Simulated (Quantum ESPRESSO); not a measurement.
# CeO2: deformation potentials from strained cells

Aim: how do the band edges of CeO2 move and split under small strains? The cell was relaxed beforehand at this level; its volume lies 3.5 % over that of the starting entry.

Program: Quantum ESPRESSO 7.5. Level of theory: DFT PBE, scalar-relativistic, plane waves, SSSP efficiency pseudopotentials. Results are calculated unless marked as measured.

**Measured values to reproduce.**

For CeO2, fluorite (bulk CeO2, literature), “Strengths of covalent bonds in LnO2 determined from O K-edge XANES spectra using a Hubbard model” (2023, pmc:10646950) quotes earlier work: band gap (O 2p to Ce 4f charge-transfer optical gap, earlier measurement) 3.23 ± 0.05 eV [Literature optical onset of the O 2p to Ce 4f charge-transfer band].

Most raw output is cut from this account.

## (1) Starting point

It takes space group Fm-3m (No. 225, cubic). Conventional cell: a = 5.469 Å, b = 5.469 Å, c = 5.469 Å, α = 90.00°, β = 90.00°, γ = 90.00°. Nearest to Ce lie 8 O at 2.37 Å. Nearest to O lie 4 Ce at 2.37 Å. Farther neighbours and most contacts between anions are not listed.

Structure file:

```cif
data_structure
_symmetry_space_group_name_H-M 'Fm-3m'
_symmetry_Int_Tables_number 225
_cell_length_a 5.4689
_cell_length_b 5.4689
_cell_length_c 5.4689
_cell_angle_alpha 90.000
_cell_angle_beta 90.000
_cell_angle_gamma 90.000
_cell_volume 163.57
loop_
_atom_site_label
_atom_site_type_symbol
_atom_site_symmetry_multiplicity
_atom_site_Wyckoff_symbol
_atom_site_fract_x
_atom_site_fract_y
_atom_site_fract_z
_atom_site_occupancy
Ce1 Ce 4 a 0.00000 0.00000 0.00000 1
O1 O 8 c 0.25000 0.75000 0.75000 1
```

## (2) Ground state

The self-consistent density of the unstrained cell, on which its band runs build.

scf.in

```
&CONTROL
  calculation = 'scf'
  prefix      = 'x'
  outdir      = './tmp'
  pseudo_dir  = './pseudo'
  tprnfor     = .true.
  tstress     = .true.
/
&SYSTEM
  ibrav       = 0
  nat         = 3
  ntyp        = 2
  ecutwfc     = 60.0
  ecutrho     = 480.0
  occupations = 'fixed'
  nbnd        = 14
/
&ELECTRONS
  conv_thr         = 1.0d-12
  mixing_beta      = 0.7
  electron_maxstep = 100
/
ATOMIC_SPECIES
 Ce    140.1160  Ce.upf
 O      15.9990  O.upf
CELL_PARAMETERS angstrom
     0.000000000    2.734459439    2.734459439
     2.734459439    0.000000000    2.734459439
     2.734459439    2.734459439    0.000000000
ATOMIC_POSITIONS crystal
 Ce     0.000000000   0.000000000   0.000000000
 O      0.250000000   0.250000000   0.250000000
 O      0.750000000   0.750000000   0.750000000
K_POINTS automatic
 8 8 8 0 0 0
```

Launch:

```
$ OMP_NUM_THREADS=1 mpirun -n 4 pw.x -nk 4 -in scf.in > scf.out
```

It took 62 s on 4 MPI ranks of Intel Xeon Platinum 8488C (Sapphire Rapids), shared host; peak memory 0.19 GiB.

This step gave:

- free energy: -7698.6532 eV
- energy per atom: -2566.2177 eV
- volume per atom: 13.63 Å³
- pressure: -0.02600 GPa
- gap on the ground-state mesh: 1.856 eV

At this level the gap is 1.86 eV on the k-mesh of the self-consistent run, which can miss the band edges.

## (3) Effective masses

Central differences along 13 directions give the curvature at each extremum. Two step lengths are used, which the caption names.

bands.in

```
&CONTROL
  verbosity = 'high'
  calculation = 'bands'
  prefix      = 'x'
  outdir      = './tmp'
  pseudo_dir  = './pseudo'
/
&SYSTEM
  nbnd = 21
  ibrav       = 0
  nat         = 3
  ntyp        = 2
  ecutwfc     = 60.0
  ecutrho     = 480.0
  occupations = 'fixed'
/
&ELECTRONS
  diago_full_acc = .true.
  diago_thr_init = 1.0d-9
  conv_thr         = 1.0d-12
  mixing_beta      = 0.7
  electron_maxstep = 100
/
ATOMIC_SPECIES
 Ce    140.1160  Ce.upf
 O      15.9990  O.upf
CELL_PARAMETERS angstrom
     0.000000000    2.734459439    2.734459439
     2.734459439    0.000000000    2.734459439
     2.734459439    2.734459439    0.000000000
ATOMIC_POSITIONS crystal
 Ce     0.000000000   0.000000000   0.000000000
 O      0.250000000   0.250000000   0.250000000
 O      0.750000000   0.750000000   0.750000000
K_POINTS crystal
 159
   0.000000000  0.000000000 -0.500000000 1
   0.000000000  0.017408109 -0.482591891 1
   0.017408109  0.000000000 -0.482591891 1
   0.017408109  0.017408109 -0.500000000 1
   0.012309392  0.012309392 -0.475381216 1
  -0.012309392  0.012309392 -0.500000000 1
   0.012309392  0.024618784 -0.487690608 1
  -0.012309392  0.000000000 -0.487690608 1
      [... 151 more points cut here ...]
```

Launch:

```
$ OMP_NUM_THREADS=1 mpirun -n 4 pw.x -nk 4 -in bands.in > bands.out
```

It took 20 s on 4 MPI ranks; peak memory 0.18 GiB.

This step gave:

- gap: 1.847 eV
- least direct gap at the extrema: 1.932 eV

Principal masses from central differences at 0.008 and 0.03 1/Å; none where several bands meet, where no mass tensor could be fitted or where the gap at the point is too small for a parabola; 0.04 and 0.08 1/Å away from Γ, extrapolated to zero step, since the plane-wave count jumps with k. Band extrema:

| band | point | k1 | k2 | k3 | valleys in the zone | degeneracy | E - E_VBM (eV) | direct gap there (eV) | m1 (m_e) | m2 (m_e) | m3 (m_e) | DOS mass of one valley (m_e) | conductivity mass (m_e) | non-parabolicity (1/eV) |
| --- | --- | --- | --- | --- | --- | --- | --- | --- | --- | --- | --- | --- | --- | --- |
| conduction | L | 0 | 0 | 0.5 | 4 | 1 | 1.847 | 2.624 | 1.46 | 11.6 | 11.6 | 5.79 | 3.49 | - |
| conduction | X | 0 | 0.5 | 0.5 | 3 | 1 | 1.886 | 2.458 | 2.68 | 2.68 | 9.75 | 4.13 | 3.54 | - |
| valence | Γ-K 0.71 | 0 | 0.2679 | -0.2679 | 12 | 1 | 0 | 1.932 | 1.1 | 1.43 | 2.09 | 1.48 | 1.43 | - |

The refined gap is 1.847 eV, 9 meV under the value on the ground-state mesh, which misses an extremum. Spin–orbit coupling is left out, and with these heavy atoms it can move the edges and change the masses.

## (4) Ground state of the strained cell: uniform, +1 %

Uniform scaling of the cell gives the volume potentials and the stiffness against it.

The cell differs from the one that the last finished run ended in (a 3.867 → 3.906 Å, b 3.867 → 3.906 Å, c 3.867 → 3.906 Å).

scf.in: that of step 2 with these lines changed.

```diff
@@ -18,3 +18,3 @@
 &ELECTRONS
-  conv_thr         = 1.0d-12
+  conv_thr         = 1.0d-10
   mixing_beta      = 0.7
@@ -26,5 +26,5 @@
 CELL_PARAMETERS angstrom
-     0.000000000    2.734459439    2.734459439
-     2.734459439    0.000000000    2.734459439
-     2.734459439    2.734459439    0.000000000
+     0.000000000    2.761804033    2.761804033
+     2.761804033    0.000000000    2.761804033
+     2.761804033    2.761804033    0.000000000
 ATOMIC_POSITIONS crystal
@@ -34,2 +34,2 @@
 K_POINTS automatic
- 8 8 8 0 0 0
+ 6 6 6 0 0 0
```

Launch:

```
$ OMP_NUM_THREADS=1 mpirun -n 4 pw.x -nk 4 -in scf.in > scf.out
```

Run time: 51 s. Hardware: 4 MPI ranks; peak memory 0.34 GiB.

The run ends at a pressure of -4.88 GPa.

## (5) Strained cell: uniform, +1 %

The levels at the band extrema in this cell.

bands.in

```
&CONTROL
  verbosity = 'high'
  calculation = 'bands'
  prefix      = 'x'
  outdir      = './tmp'
  pseudo_dir  = './pseudo'
/
&SYSTEM
  nbnd = 18
  ibrav       = 0
  nat         = 3
  ntyp        = 2
  ecutwfc     = 60.0
  ecutrho     = 480.0
  occupations = 'fixed'
/
&ELECTRONS
  diago_full_acc = .true.
  diago_thr_init = 1.0d-9
  conv_thr         = 1.0d-10
  mixing_beta      = 0.7
  electron_maxstep = 100
/
ATOMIC_SPECIES
 Ce    140.1160  Ce.upf
 O      15.9990  O.upf
CELL_PARAMETERS angstrom
     0.000000000    2.761804033    2.761804033
     2.761804033    0.000000000    2.761804033
     2.761804033    2.761804033    0.000000000
ATOMIC_POSITIONS crystal
 Ce     0.000000000   0.000000000   0.000000000
 O      0.250000000   0.250000000   0.250000000
 O      0.750000000   0.750000000   0.750000000
K_POINTS crystal
 13
   0.000000000  0.500000000  0.000000000 1
   0.500000000  0.000000000  0.000000000 1
   0.000000000  0.000000000  0.500000000 1
   0.500000000  0.500000000  0.500000000 1
   0.000000000  0.500000000  0.500000000 1
   0.500000000  0.000000000  0.500000000 1
   0.500000000  0.500000000  0.000000000 1
   0.000000000 -0.267929132  0.267929132 1
  -0.267929132  0.000000000  0.267929132 1
  -0.267929132  0.267929132  0.000000000 1
  -0.267929132  0.464141737 -0.267929132 1
  -0.267929132 -0.267929132  0.464141737 1
   0.464141737 -0.267929132 -0.267929132 1
```

Launch:

```
$ OMP_NUM_THREADS=1 mpirun -n 4 pw.x -nk 4 -in bands.in > bands.out
```

Run time: 4.9 s. Hardware: 4 MPI ranks; peak memory 0.34 GiB; 19 s of CPU time.

From the highest filled level of the list; bands 1 to 12 are filled. Levels at the listed points:

| k1 | k2 | k3 | band 10 (eV) | band 11 (eV) | band 12 (eV) | band 13 (eV) | band 14 (eV) | band 15 (eV) |
| --- | --- | --- | --- | --- | --- | --- | --- | --- |
| 0 | 0.5 | 0 | -1.15 | -0.7528 | -0.7528 | 1.764 | 1.918 | 1.918 |
| 0.5 | 0 | 0 | -1.15 | -0.7528 | -0.7528 | 1.764 | 1.918 | 1.918 |
| 0 | 0 | 0.5 | -1.15 | -0.7528 | -0.7528 | 1.764 | 1.918 | 1.918 |
| 0.5 | 0.5 | 0.5 | -1.15 | -0.7528 | -0.7528 | 1.764 | 1.918 | 1.918 |
| 0 | 0.5 | 0.5 | -0.6782 | -0.6782 | -0.5219 | 1.802 | 1.876 | 1.876 |
| 0.5 | 0 | 0.5 | -0.6782 | -0.6782 | -0.5219 | 1.802 | 1.876 | 1.876 |
| 0.5 | 0.5 | 0 | -0.6782 | -0.6782 | -0.5219 | 1.802 | 1.876 | 1.876 |
| 0 | -0.2679 | 0.2679 | -1.237 | -1.179 | 0 | 1.843 | 1.964 | 2.061 |
| -0.2679 | 0 | 0.2679 | -1.237 | -1.179 | 0 | 1.843 | 1.964 | 2.061 |
| -0.2679 | 0.2679 | 0 | -1.237 | -1.179 | 0 | 1.843 | 1.964 | 2.061 |
| -0.2679 | 0.4641 | -0.2679 | -1.237 | -1.179 | 0 | 1.843 | 1.964 | 2.061 |
| -0.2679 | -0.2679 | 0.4641 | -1.237 | -1.179 | 0 | 1.843 | 1.964 | 2.061 |
| 0.4641 | -0.2679 | -0.2679 | -1.237 | -1.179 | 0 | 1.843 | 1.964 | 2.061 |

## (6) Ground state of the strained cell: uniform, -1 %

The opposite sign, so that central differences cancel the even orders.

The cell differs from the one that the last finished run ended in (a 3.906 → 3.828 Å, b 3.906 → 3.828 Å, c 3.906 → 3.828 Å).

scf.in: that of step 4 with these lines changed.

```diff
@@ -26,5 +26,5 @@
 CELL_PARAMETERS angstrom
-     0.000000000    2.761804033    2.761804033
-     2.761804033    0.000000000    2.761804033
-     2.761804033    2.761804033    0.000000000
+     0.000000000    2.707114845    2.707114845
+     2.707114845    0.000000000    2.707114845
+     2.707114845    2.707114845    0.000000000
 ATOMIC_POSITIONS crystal
```

Launch:

```
$ OMP_NUM_THREADS=1 mpirun -n 4 pw.x -nk 4 -in scf.in > scf.out
```

Run time: 44 s. Hardware: 4 MPI ranks; peak memory 0.34 GiB.

The run ends at a pressure of 5.58 GPa.

## (7) Strained cell: uniform, -1 %

bands.in: that of step 5 with these lines changed.

```diff
@@ -27,5 +27,5 @@
 CELL_PARAMETERS angstrom
-     0.000000000    2.761804033    2.761804033
-     2.761804033    0.000000000    2.761804033
-     2.761804033    2.761804033    0.000000000
+     0.000000000    2.707114845    2.707114845
+     2.707114845    0.000000000    2.707114845
+     2.707114845    2.707114845    0.000000000
 ATOMIC_POSITIONS crystal
```

Launch:

```
$ OMP_NUM_THREADS=1 mpirun -n 4 pw.x -nk 4 -in bands.in > bands.out
```

Elapsed: 4.3 s, on 4 MPI ranks; peak memory 0.34 GiB.

From the highest filled level of the list; bands 1 to 12 are filled. Levels at the listed points:

| k1 | k2 | k3 | band 10 (eV) | band 11 (eV) | band 12 (eV) | band 13 (eV) | band 14 (eV) | band 15 (eV) |
| --- | --- | --- | --- | --- | --- | --- | --- | --- |
| 0 | 0.5 | 0 | -1.226 | -0.8018 | -0.8018 | 1.933 | 2.116 | 2.116 |
| 0.5 | 0 | 0 | -1.226 | -0.8018 | -0.8018 | 1.933 | 2.116 | 2.116 |
| 0 | 0 | 0.5 | -1.226 | -0.8018 | -0.8018 | 1.933 | 2.116 | 2.116 |
| 0.5 | 0.5 | 0.5 | -1.226 | -0.8018 | -0.8018 | 1.933 | 2.116 | 2.116 |
| 0 | 0.5 | 0.5 | -0.81 | -0.81 | -0.628 | 1.972 | 2.071 | 2.071 |
| 0.5 | 0 | 0.5 | -0.81 | -0.81 | -0.628 | 1.972 | 2.071 | 2.071 |
| 0.5 | 0.5 | 0 | -0.81 | -0.81 | -0.628 | 1.972 | 2.071 | 2.071 |
| 0 | -0.2679 | 0.2679 | -1.33 | -1.323 | 0 | 2.024 | 2.169 | 2.271 |
| -0.2679 | 0 | 0.2679 | -1.33 | -1.323 | 0 | 2.024 | 2.169 | 2.271 |
| -0.2679 | 0.2679 | 0 | -1.33 | -1.323 | 0 | 2.024 | 2.169 | 2.271 |
| -0.2679 | 0.4641 | -0.2679 | -1.33 | -1.323 | 0 | 2.024 | 2.169 | 2.271 |
| -0.2679 | -0.2679 | 0.4641 | -1.33 | -1.323 | 0 | 2.024 | 2.169 | 2.271 |
| 0.4641 | -0.2679 | -0.2679 | -1.33 | -1.323 | 0 | 2.024 | 2.169 | 2.271 |

## (8) Ground state of the strained cell: along z, +1 %

A stretch along z lowers the symmetry: it can split degenerate edges and shift valleys on the z axis against those on x and y.

The cell differs from the one that the last finished run ended in (a 3.828 → 3.886 Å, b 3.828 → 3.886 Å, c 3.828 → 3.867 Å, γ 60.0 → 59.7°).

scf.in: that of step 6 with these lines changed.

```diff
@@ -26,5 +26,5 @@
 CELL_PARAMETERS angstrom
-     0.000000000    2.707114845    2.707114845
-     2.707114845    0.000000000    2.707114845
-     2.707114845    2.707114845    0.000000000
+     0.000000000    2.734459439    2.761804033
+     2.734459439    0.000000000    2.761804033
+     2.734459439    2.734459439    0.000000000
 ATOMIC_POSITIONS crystal
```

Launch:

```
$ OMP_NUM_THREADS=1 mpirun -n 4 pw.x -nk 4 -in scf.in > scf.out
```

Wall time 48 s (4 MPI ranks); peak memory 0.34 GiB.

The run ends at a pressure of -1.72 GPa.

## (9) Strained cell: along z, +1 %

bands.in: that of step 7 with these lines changed.

```diff
@@ -27,5 +27,5 @@
 CELL_PARAMETERS angstrom
-     0.000000000    2.707114845    2.707114845
-     2.707114845    0.000000000    2.707114845
-     2.707114845    2.707114845    0.000000000
+     0.000000000    2.734459439    2.761804033
+     2.734459439    0.000000000    2.761804033
+     2.734459439    2.734459439    0.000000000
 ATOMIC_POSITIONS crystal
```

Launch:

```
$ OMP_NUM_THREADS=1 mpirun -n 4 pw.x -nk 4 -in bands.in > bands.out
```

It took 4.9 s on 4 MPI ranks; peak memory 0.34 GiB.

From the highest filled level of the list; bands 1 to 12 are filled. Levels at the listed points:

| k1 | k2 | k3 | band 10 (eV) | band 11 (eV) | band 12 (eV) | band 13 (eV) | band 14 (eV) | band 15 (eV) |
| --- | --- | --- | --- | --- | --- | --- | --- | --- |
| 0 | 0.5 | 0 | -1.182 | -0.7895 | -0.7626 | 1.812 | 1.972 | 1.978 |
| 0.5 | 0 | 0 | -1.182 | -0.7895 | -0.7626 | 1.812 | 1.972 | 1.978 |
| 0 | 0 | 0.5 | -1.182 | -0.7895 | -0.7626 | 1.812 | 1.972 | 1.978 |
| 0.5 | 0.5 | 0.5 | -1.182 | -0.7895 | -0.7626 | 1.812 | 1.972 | 1.978 |
| 0 | 0.5 | 0.5 | -0.8048 | -0.6724 | -0.5349 | 1.847 | 1.932 | 1.934 |
| 0.5 | 0 | 0.5 | -0.8048 | -0.6724 | -0.5349 | 1.847 | 1.932 | 1.934 |
| 0.5 | 0.5 | 0 | -0.7028 | -0.7028 | -0.616 | 1.856 | 1.93 | 1.93 |
| 0 | -0.2679 | 0.2679 | -1.274 | -1.213 | 0 | 1.895 | 2.022 | 2.12 |
| -0.2679 | 0 | 0.2679 | -1.274 | -1.213 | 0 | 1.895 | 2.022 | 2.12 |
| -0.2679 | 0.2679 | 0 | -1.276 | -1.27 | -0.0212 | 1.893 | 2.025 | 2.123 |
| -0.2679 | 0.4641 | -0.2679 | -1.274 | -1.213 | 0 | 1.895 | 2.022 | 2.12 |
| -0.2679 | -0.2679 | 0.4641 | -1.276 | -1.27 | -0.0212 | 1.893 | 2.025 | 2.123 |
| 0.4641 | -0.2679 | -0.2679 | -1.274 | -1.213 | 0 | 1.895 | 2.022 | 2.12 |

## (10) Ground state of the strained cell: along z, -1 %

The cell differs from the one that the last finished run ended in (a 3.886 → 3.848 Å, b 3.886 → 3.848 Å, α 60.2 → 59.8°, β 60.2 → 59.8°, γ 59.7 → 60.3°).

scf.in: that of step 8 with these lines changed.

```diff
@@ -26,4 +26,4 @@
 CELL_PARAMETERS angstrom
-     0.000000000    2.734459439    2.761804033
-     2.734459439    0.000000000    2.761804033
+     0.000000000    2.734459439    2.707114845
+     2.734459439    0.000000000    2.707114845
      2.734459439    2.734459439    0.000000000
```

Launch:

```
$ OMP_NUM_THREADS=1 mpirun -n 4 pw.x -nk 4 -in scf.in > scf.out
```

It took 47 s on 4 MPI ranks; peak memory 0.34 GiB; 3.1 min of CPU time.

The run ends at a pressure of 1.76 GPa.

## (11) Strained cell: along z, -1 %

bands.in: that of step 9 with these lines changed.

```diff
@@ -27,4 +27,4 @@
 CELL_PARAMETERS angstrom
-     0.000000000    2.734459439    2.761804033
-     2.734459439    0.000000000    2.761804033
+     0.000000000    2.734459439    2.707114845
+     2.734459439    0.000000000    2.707114845
      2.734459439    2.734459439    0.000000000
```

Launch:

```
$ OMP_NUM_THREADS=1 mpirun -n 4 pw.x -nk 4 -in bands.in > bands.out
```

The job ended after 4.5 s (4 MPI ranks; peak memory 0.34 GiB).

From the highest filled level of the list; bands 1 to 12 are filled. Levels at the listed points:

| k1 | k2 | k3 | band 10 (eV) | band 11 (eV) | band 12 (eV) | band 13 (eV) | band 14 (eV) | band 15 (eV) |
| --- | --- | --- | --- | --- | --- | --- | --- | --- |
| 0 | 0.5 | 0 | -1.215 | -0.8149 | -0.7858 | 1.86 | 2.03 | 2.036 |
| 0.5 | 0 | 0 | -1.215 | -0.8149 | -0.7858 | 1.86 | 2.03 | 2.036 |
| 0 | 0 | 0.5 | -1.215 | -0.8149 | -0.7858 | 1.86 | 2.03 | 2.036 |
| 0.5 | 0.5 | 0.5 | -1.215 | -0.8149 | -0.7858 | 1.86 | 2.03 | 2.036 |
| 0 | 0.5 | 0.5 | -0.8353 | -0.6975 | -0.6333 | 1.902 | 1.986 | 1.989 |
| 0.5 | 0 | 0.5 | -0.8353 | -0.6975 | -0.6333 | 1.902 | 1.986 | 1.989 |
| 0.5 | 0.5 | 0 | -0.803 | -0.803 | -0.5488 | 1.893 | 1.991 | 1.991 |
| 0 | -0.2679 | 0.2679 | -1.314 | -1.307 | -0.0225 | 1.946 | 2.084 | 2.183 |
| -0.2679 | 0 | 0.2679 | -1.314 | -1.307 | -0.0225 | 1.946 | 2.084 | 2.183 |
| -0.2679 | 0.2679 | 0 | -1.312 | -1.249 | 0 | 1.948 | 2.081 | 2.182 |
| -0.2679 | 0.4641 | -0.2679 | -1.314 | -1.307 | -0.0225 | 1.946 | 2.084 | 2.183 |
| -0.2679 | -0.2679 | 0.4641 | -1.312 | -1.249 | 0 | 1.948 | 2.081 | 2.182 |
| 0.4641 | -0.2679 | -0.2679 | -1.314 | -1.307 | -0.0225 | 1.946 | 2.084 | 2.183 |

## (12) Ground state of the strained cell: shear along [111], +1 %

A shear along [111] gives the trigonal potential and C44. The ions follow it, since the sublattices can shift against each other.

The cell differs from the one that the last finished run ended in (a 3.848 → 3.906 Å, b 3.848 → 3.906 Å, c 3.867 → 3.906 Å, α 59.8 → 58.7°, β 59.8 → 58.7°, γ 60.3 → 58.7°).

relax.in

```
&CONTROL
  calculation   = 'relax'
  prefix        = 'x'
  outdir        = './tmp'
  pseudo_dir    = './pseudo'
  tprnfor       = .true.
  tstress       = .true.
  forc_conv_thr = 1.5d-04
  etot_conv_thr = 1.0d-06
  nstep         = 40
/
&SYSTEM
  ibrav       = 0
  nat         = 3
  ntyp        = 2
  ecutwfc     = 60.0
  ecutrho     = 480.0
  occupations = 'fixed'
  nbnd        = 14
/
&ELECTRONS
  conv_thr         = 1.0d-10
  mixing_beta      = 0.7
  electron_maxstep = 100
/
&IONS
/
ATOMIC_SPECIES
 Ce    140.1160  Ce.upf
 O      15.9990  O.upf
CELL_PARAMETERS angstrom
     0.054689189    2.761804033    2.761804033
     2.761804033    0.054689189    2.761804033
     2.761804033    2.761804033    0.054689189
ATOMIC_POSITIONS crystal
 Ce     0.000000000   0.000000000   0.000000000
 O      0.250000000   0.250000000   0.250000000
 O      0.750000000   0.750000000   0.750000000
K_POINTS automatic
 6 6 6 0 0 0
```

Launch:

```
$ OMP_NUM_THREADS=1 mpirun -n 4 pw.x -nk 4 -in relax.in > relax.out
```

The job ended after 1.7 min (4 MPI ranks; peak memory 0.34 GiB; 6.7 min of CPU time).

## (13) Strained cell: shear along [111], +1 %

bands.in: that of step 11 with these lines changed.

```diff
@@ -2,6 +2,6 @@
   verbosity = 'high'
-  calculation = 'bands'
-  prefix      = 'x'
-  outdir      = './tmp'
-  pseudo_dir  = './pseudo'
+  calculation   = 'bands'
+  prefix        = 'x'
+  outdir        = './tmp'
+  pseudo_dir    = './pseudo'
 /
@@ -27,9 +27,9 @@
 CELL_PARAMETERS angstrom
-     0.000000000    2.734459439    2.707114845
-     2.734459439    0.000000000    2.707114845
-     2.734459439    2.734459439    0.000000000
+     0.054689189    2.761804033    2.761804033
+     2.761804033    0.054689189    2.761804033
+     2.761804033    2.761804033    0.054689189
 ATOMIC_POSITIONS crystal
  Ce     0.000000000   0.000000000   0.000000000
- O      0.250000000   0.250000000   0.250000000
- O      0.750000000   0.750000000   0.750000000
+ O      0.249719356   0.249719356   0.249719356
+ O      0.750280644   0.750280644   0.750280644
 K_POINTS crystal
```

Launch:

```
$ OMP_NUM_THREADS=1 mpirun -n 4 pw.x -nk 4 -in bands.in > bands.out
```

Run time: 4.8 s. Hardware: 4 MPI ranks; peak memory 0.34 GiB; 18 s of CPU time.

From the highest filled level of the list; bands 1 to 12 are filled. Levels at the listed points:

| k1 | k2 | k3 | band 10 (eV) | band 11 (eV) | band 12 (eV) | band 13 (eV) | band 14 (eV) | band 15 (eV) |
| --- | --- | --- | --- | --- | --- | --- | --- | --- |
| 0 | 0.5 | 0 | -1.2 | -0.827 | -0.6937 | 1.861 | 2.027 | 2.028 |
| 0.5 | 0 | 0 | -1.2 | -0.827 | -0.6937 | 1.861 | 2.027 | 2.028 |
| 0 | 0 | 0.5 | -1.2 | -0.827 | -0.6937 | 1.861 | 2.027 | 2.028 |
| 0.5 | 0.5 | 0.5 | -1.16 | -0.8073 | -0.8073 | 1.841 | 2.014 | 2.014 |
| 0 | 0.5 | 0.5 | -0.834 | -0.6517 | -0.566 | 1.893 | 1.977 | 1.986 |
| 0.5 | 0 | 0.5 | -0.834 | -0.6517 | -0.566 | 1.893 | 1.977 | 1.986 |
| 0.5 | 0.5 | 0 | -0.834 | -0.6517 | -0.566 | 1.893 | 1.977 | 1.986 |
| 0 | -0.2679 | 0.2679 | -1.321 | -1.212 | -0.0019 | 1.948 | 2.071 | 2.176 |
| -0.2679 | 0 | 0.2679 | -1.321 | -1.212 | -0.0019 | 1.948 | 2.071 | 2.176 |
| -0.2679 | 0.2679 | 0 | -1.321 | -1.212 | -0.0019 | 1.948 | 2.071 | 2.176 |
| -0.2679 | 0.4641 | -0.2679 | -1.275 | -1.238 | 0 | 1.934 | 2.072 | 2.165 |
| -0.2679 | -0.2679 | 0.4641 | -1.275 | -1.238 | 0 | 1.934 | 2.072 | 2.165 |
| 0.4641 | -0.2679 | -0.2679 | -1.275 | -1.238 | 0 | 1.934 | 2.072 | 2.165 |

[end of part 1 of 2]

[Launcher and loader lines and one remark on files are left out of these logs.]

[Logs are printed without paths, hosts, clocks, repeated set-up lines and the standing remarks that a program may print on its own settings, such as how far it seeks lower states.]

[Hosts, paths, dates, database ids (printed as entryN), source tags and the programs' standing remarks are cut or masked in the printed files.]
